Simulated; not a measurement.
# F on the H site in NaH: levels by PBEsol and G0W0, part 2 of 2

Wanted: localised states, quasiparticle levels and excitons of F on the H site in NaH.

PBEsol, HSE06 and G0W0 in a supercell, plane waves, PAW. Known limits of the many-body steps: not at the basis limit; coarse k mesh.

So far. Step 3 (The perfect supercell: G0W0): The gap on the mesh goes from 3.52 eV to 5.67 eV, a correction of +2.15 eV. Between the two edge states, bare exchange in place of the xc potential would open the gap by 7.61 eV, and correlation takes back 5.46 eV. Step 4 (The perfect supercell: HSE06): The gap stands +1.23 eV against PBEsol.

## Step 7: The defect cell: G0W0, 2×2×2 mesh, 553 empty bands, screening to 90 eV, PAW set soft_1 files

This step: G0W0 on PBEsol, plane waves, PAW; PAW set soft_1.

The input, input.yaml:

```yaml
crystal:
  lattice:
    - [-4.88, 4.88, 4.88]
    - [4.88, -4.88, 4.88]
    - [4.88, 4.88, -4.88]
  atoms:
    - { symbol: Na, position: [0.0, 0.0, 0.0] }
    - { symbol: Na, position: [0.2541148855, 0.2541148855, 0.5] }
    - { symbol: Na, position: [0.5, 0.5, 0.0] }
    - { symbol: Na, position: [0.7458851145, 0.7458851145, 0.5] }
    - { symbol: Na, position: [0.2541148855, 0.5, 0.2541148855] }
    - { symbol: Na, position: [0.5, 0.7458851145, 0.7458851145] }
    - { symbol: Na, position: [0.75, 0.0, 0.25] }
    - { symbol: Na, position: [0.0, 0.25, 0.75] }
    - { symbol: Na, position: [0.5, 0.0, 0.5] }
    - { symbol: Na, position: [0.75, 0.25, 0.0] }
    - { symbol: Na, position: [0.0, 0.5, 0.5] }
    - { symbol: Na, position: [0.25, 0.75, 0.0] }
    - { symbol: Na, position: [0.7458851145, 0.5, 0.7458851145] }
    - { symbol: Na, position: [0.0, 0.75, 0.25] }
    - { symbol: Na, position: [0.25, 0.0, 0.75] }
    - { symbol: Na, position: [0.5, 0.2541148855, 0.2541148855] }
    - { symbol: F, position: [0.5, 0.5, 0.5] }
    - { symbol: H, position: [0.7498755599, 0.7498755599, -0.0002488803] }
    - { symbol: H, position: [0.0, 0.0, 0.5] }
    - { symbol: H, position: [0.2501244401, 0.2501244401, 0.0002488803] }
    - { symbol: H, position: [0.7498755599, -0.0002488803, 0.7498755599] }
    - { symbol: H, position: [0.0002488803, 0.2501244401, 0.2501244401] }
    - { symbol: H, position: [0.2501244401, 0.5, 0.7498755599] }
    - { symbol: H, position: [0.5, 0.7498755599, 0.2501244401] }
    - { symbol: H, position: [0.0, 0.5, 0.0] }
    - { symbol: H, position: [0.2501244401, 0.7498755599, 0.5] }
    - { symbol: H, position: [0.5, 0.0, 0.0] }
    - { symbol: H, position: [0.7498755599, 0.2501244401, 0.5] }
    - { symbol: H, position: [0.2501244401, 0.0002488803, 0.2501244401] }
    - { symbol: H, position: [0.5, 0.2501244401, 0.7498755599] }
    - { symbol: H, position: [0.7498755599, 0.5, 0.2501244401] }
    - { symbol: H, position: [-0.0002488803, 0.7498755599, 0.7498755599] }
kpoints:
  mp_grid: { grid: [2, 2, 2] }
hamiltonian:
  xc: pbesol
  pseudopotentials: { kind: paw, paw: { folder: soft_1 }, xc_functional: pbe }
scf:
  occupations: { method: fixed }
gw:
  n_empty_bands: 553
  ecut_chi: 90.0
  qp_bands: [v5, c5]
  screening: { model: contour_deformation }
```

Run with:

```
> dft run input.yaml --threads 4 --pin off --max-ram 17510MiB --backend cpu --events-out ev --progress --plain --runs-dir out
```

Numbers of over 12 decimals in the logs are rounded to 6 here.

What it wrote:

```text
[...]
Crystal: 32 atoms, lattice volume = 464.857 Å³
Basis set: ecut = 420 eV, 8949 PW (Γ)
Bands: 115, of which v1, the nominal top of the filled ones, is band 83 counted from 1 (82 counted from 0)
Symmetry: 48 space group operations
[...]
k-points: 3 of 8
[...]
SCF iter   1: F=—  HF=-24715.733315 eV  |F-HF|=—  |Δ(HF+E_count)|=         —  Δρ=2.33e-1  dr2=4.39e2  ethr=3.10e-3  ⟨swp⟩=5.0  Hψ=1247  notcnv=0  defer=74
[...]
SCF iter  11: F=-24657.399967 eV  HF=-24657.399967 eV  |F-HF|=8.73e-9  |Δ(HF+E_count)|=   6.97e-7  Δρ=2.80e-6  dr2=2.80e-8  ethr=6.02e-11  ⟨swp⟩=18.0  Hψ=2478  notcnv=0
SCF 1 converged in 11 iterations: F = -24657.399967 eV  dr2 = 2.80e-8
[...]
G₀W₀ screening: q 1/3
[... further progress lines ...]
[...]
SCF converged after 11 iterations
Free energy (F): -24657.399967 eV
[...]
Internal energy: -24657.399967 eV  (E = F + TS)
E sigma→0 (E₀):  -24657.399967 eV
Fermi energy:    0.780160 eV
[...]
--- Band table (eV) ---
  k-point 0: bands = [... 79 lower, -0.3330, 0.3558, 0.5684, 0.5684, 4.8215, 5.2385, 5.2385, 5.2385, ... 28 higher]
  k-point 1: bands = [... 79 lower, 0.2458, 0.3022, 0.5448, 0.6458, 5.0409, 5.0462, 5.0739, 5.1541, ... 28 higher]
  k-point 2: bands = [... 79 lower, 0.7429, 0.7429, 0.7802, 0.7802, 4.2645, 4.5072, 4.5072, 4.5072, ... 28 higher]
[...]
0    79     -0.3330   -14.5764     2.6648   -10.5024  0.7326    -1.7967    -1.7423  root
     0    80     -0.3330   -14.5764     2.6648   -10.5024  0.7326    -1.7967    -1.7423  root
     0    81      0.3558   -13.6201     2.3074    -9.9406  0.7395    -1.0620    -1.0162  root
     0    82      0.5684   -13.7936     2.2942   -10.0970  0.7418    -0.8800    -0.8339  root
     0    83      0.5684   -13.7936     2.2942   -10.0970  0.7418    -0.8800    -0.8339  root
     0    84      4.8215    -4.3386    -3.1865    -8.3842  0.8068     5.6924     5.6806  root
     0    85      5.2385    -4.0440    -3.1656    -8.0064  0.8009     6.0460     6.0352  root
     0    86      5.2385    -4.0440    -3.1656    -8.0064  0.8009     6.0460     6.0352  root
     0    87      5.2385    -4.0440    -3.1656    -8.0064  0.8009     6.0460     6.0352  root
     0    88      6.3714    -4.2103    -3.3732    -8.4247  0.7859     7.2264     7.2126  root
     1    79      0.2398   -14.0272     2.4091   -10.1946  0.7391    -1.2341    -1.1837  root
     1    80      0.2458   -14.0290     2.4123   -10.1938  0.7390    -1.2274    -1.1771  root
     1    81      0.3022   -14.1349     2.4268   -10.2970  0.7385    -1.1580    -1.1088  root
     1    82      0.5448   -13.9509     2.3180   -10.2279  0.7416    -0.9065    -0.8601  root
[...]
2    84      4.2645    -3.5469    -3.1209    -7.4738  0.8094     5.0805     5.0706  root
     2    85      4.5072    -3.8028    -3.1182    -7.7451  0.8076     5.3418     5.3312  root
     2    86      4.5072    -3.8028    -3.1182    -7.7451  0.8076     5.3418     5.3312  root
     2    87      4.5072    -3.8028    -3.1182    -7.7451  0.8076     5.3418     5.3312  root
     2    88      6.1844    -5.0696    -3.3704    -9.3445  0.7890     7.1046     7.0889  root
```

Wall time 2.5 min (4 threads of Arm Neoverse V2, shared host); peak memory 3.5 GiB.

Numbers from this step:

```
bands summed                                 : 636
RPA ε∞ on this mesh (eigenvalues)            : 2.957, 2.957, 2.957
plane waves in the screening matrix          : 935
q-points in the mesh                         : 8
G0W0, highest filled to lowest empty level   : 5.687 eV
k of the highest filled level                : -0.5, -0.5, -0.5
k of the lowest empty level                  : -0.5, -0.5, -0.5
the same at the start                        : 3.484 eV
Z of the highest filled level                : 0.7427
Z of the lowest empty level                  : 0.8094
least direct G0W0 gap on the computed points : 5.687 eV
```

The gap on the mesh goes from 3.48 eV to 5.69 eV, a correction of +2.20 eV. Between the two edge states, bare exchange in place of the xc potential would open the gap by 7.60 eV, and correlation takes back 5.39 eV.

## Step 8: The defect cell: HSE06

This step: DFT, HSE06, plane waves, PAW; PAW set soft_1.

Edit input.yaml of step 7 so:

```diff
@@ -41,10 +41,12 @@
 hamiltonian:
-  xc: pbesol
-  pseudopotentials: { kind: paw, paw: { folder: soft_1 }, xc_functional: pbe }
+  xc: hse06
+  pseudopotentials: { kind: paw, paw: { folder: soft_1 } }
 scf:
   occupations: { method: fixed }
-gw:
-  n_empty_bands: 553
-  ecut_chi: 90.0
-  qp_bands: [v5, c5]
-  screening: { model: contour_deformation }
+  n_extra_bands: 7
+output:
+  eigenvalues: true
+  write_density: true
+  write_potential: true
+  elf: true
+  volumetric_format: npy
```

What it wrote:

```text
[...]
Crystal: 32 atoms, lattice volume = 464.857 Å³
Basis set: ecut = 420 eV, 8949 PW (Γ)
Bands: 90, of which v1, the nominal top of the filled ones, is band 83 counted from 1 (82 counted from 0)
Symmetry: 48 space group operations
[...]
k-points: 3 of 8
[...]
SCF iter   1: F=—  HF=-24894.562750 eV  |F-HF|=—  |Δ(HF+E_count)|=         —  Δρ=2.34e-1  dr2=4.40e2  ethr=1.00e-1  ⟨swp⟩=6.0  Hψ=709  notcnv=0
[...]
SCF iter   8: F=-24837.558150 eV  HF=-24837.558820 eV  |F-HF|=6.70e-4  |Δ(HF+E_count)|=   1.52e-3  Δρ=3.32e-4  dr2=1.11e-3  ethr=1.19e-5  ⟨swp⟩=4.7  Hψ=663  notcnv=0  defer=5
SCF 1 stopped early in 8 iterations: F = -24837.558150 eV  dr2 = 1.11e-3
[...]
Frozen-core exchange: fock
SCF iter   1: F=—  HF=-24840.856478 eV  |F-HF|=—  |Δ(HF+E_count)|=         —  Δρ=6.06e-3  dr2=9.85e-2  ethr=6.71e-6  ⟨swp⟩=5.7  Hψ=1178  notcnv=0
[...]
SCF iter   8: F=-24840.834485 eV  HF=-24840.834497 eV  |F-HF|=1.16e-5  |Δ(HF+E_count)|=   4.63e-5  Δρ=6.08e-5  dr2=1.52e-5  ethr=4.25e-8  ⟨swp⟩=4.0  Hψ=682  notcnv=0
SCF 2 stopped early in 8 iterations: F = -24840.834485 eV  dr2 = 1.52e-5
hybrid outer 1: dexx = +2.859e-2 eV, tail = 2.56e-4 eV
[...]
Frozen-core exchange: fock
SCF iter   1: F=—  HF=-24840.833459 eV  |F-HF|=—  |Δ(HF+E_count)|=         —  Δρ=9.14e-5  dr2=1.98e-5  ethr=7.70e-7  ⟨swp⟩=2.0  Hψ=594  notcnv=0
[...]
SCF iter   4: F=-24840.833455 eV  HF=-24840.833455 eV  |F-HF|=2.11e-9  |Δ(HF+E_count)|=   1.34e-7  Δρ=1.56e-6  dr2=7.65e-9  ethr=1.63e-10  ⟨swp⟩=4.0  Hψ=818  notcnv=0
SCF 3 converged in 4 iterations: F = -24840.833455 eV  dr2 = 7.65e-9
[...]
Free energy (F): -24840.833455 eV
Frozen-core exchange: fock
[...]
Internal energy: -24840.833455 eV  (E = F + TS)
E sigma→0 (E₀):  -24840.833455 eV
Fermi energy:    0.024487 eV
[...]
--- Band table (eV) ---
  k-point 0: bands = [... 79 lower, -1.1427, -0.3908, -0.1917, -0.1917, 5.3452, 5.7238, 5.7238, 5.7238, ... 3 higher]
  k-point 1: bands = [... 79 lower, -0.5341, -0.4766, -0.2175, -0.1159, 5.5402, 5.5433, 5.5899, 5.6546, ... 3 higher]
  k-point 2: bands = [... 79 lower, -0.0175, -0.0175, 0.0245, 0.0245, 4.7314, 4.9810, 4.9810, 4.9810, ... 3 higher]
```

Wall time 37 s (4 threads); peak memory 3.4 GiB; 2.3 min of CPU time.

Numbers from this step:

```
highest filled to lowest empty level : 4.707 eV
highest filled level at              : k = (-0.500, -0.500, -0.500)
lowest empty level at                : k = (-0.500, -0.500, -0.500)
least direct gap                     : 4.707 eV
exact-exchange fraction              : 0.25
```

The gap stands +1.22 eV against PBEsol.

## Step 9: Levels and corrections

Bands near the gap of the defect cell: share of density within 3 Å of the centre, width over the mesh, and mean G0W0 correction less that of v1. Within a degenerate set only the sum of the shares has meaning.

| band | share near centre | PBEsol width (eV) | mean correction (eV) | Z |
| --- | --- | --- | --- | --- |
| v5 | 0.19 | 1.08 | −0.01 | 0.74 |
| v4 | 0.14 | 1.08 | −0.01 | 0.74 |
| v3 | 0.11 | 0.44 | +0.004 | 0.74 |
| v2 | 0.12 | 0.24 | −0.0004 | 0.74 |
| v1 | 0.11 | 0.21 | +0.00 | 0.74 |
| c1 | 0.22 | 0.78 | +2.23 | 0.81 |
| c2 | 0.13 | 0.73 | +2.21 | 0.80 |
| c3 | 0.44 | 0.73 | +2.22 | 0.80 |
| c4 | 0.17 | 0.73 | +2.22 | 0.80 |
| c5 | 0.27 | 0.93 | +2.27 | 0.79 |

| level | gap, perfect (eV) | highest filled to lowest empty, defect cell (eV) |
| --- | --- | --- |
| PBEsol | 3.52 | 3.48 |
| HSE06 | 4.75 | 4.71 |
| G0W0 | 5.67 | 5.69 |

## Step 10: Summary of results

```json
{
  "PBEsol, defect cell": "3.48 eV",
  "HSE06, defect cell": "4.71 eV",
  "G0W0, defect cell": "5.69 eV",
  "G0W0, perfect cell": "5.67 eV",
  "supercell": "32 atoms, 2×2×2 mesh",
  "known limits": "not at the basis limit; coarse k mesh"
}
```

In words: No band shown gathers strongly near the centre, so the defect puts no clear level into the gap. G0W0 opens the host gap by +2.15 eV and the separation of highest filled and lowest empty level in the defect cell by +2.20 eV. Levels are vertical, at one geometry; charge transition levels would need relaxation in each state. The 2×2×2 mesh is coarse for this cell (its supercell is 17 Å along the shortest edge). The RPA ε∞ on it, from the PBEsol start, is 2.96; such meshes misread the long-range screening, most where the gap is narrow.

[Paths, hosts, dates, memory and timing lines, banners, echoed tables and standing remarks are left out of the program output.]

[Logs are printed without paths, hosts, clocks, repeated set-up lines and the standing remarks that a program may print on its own settings, such as how far it seeks lower states.]

[Runs of the session that timed out or met a known fault of the program may be left out.]

[Cells called generated may have been cut or substituted from an entry of the Crystallography Open Database or the Materials Project.]

[Hosts, paths, dates, database ids (printed as entryN), source tags and the programs' standing remarks are cut or masked in the printed files.]
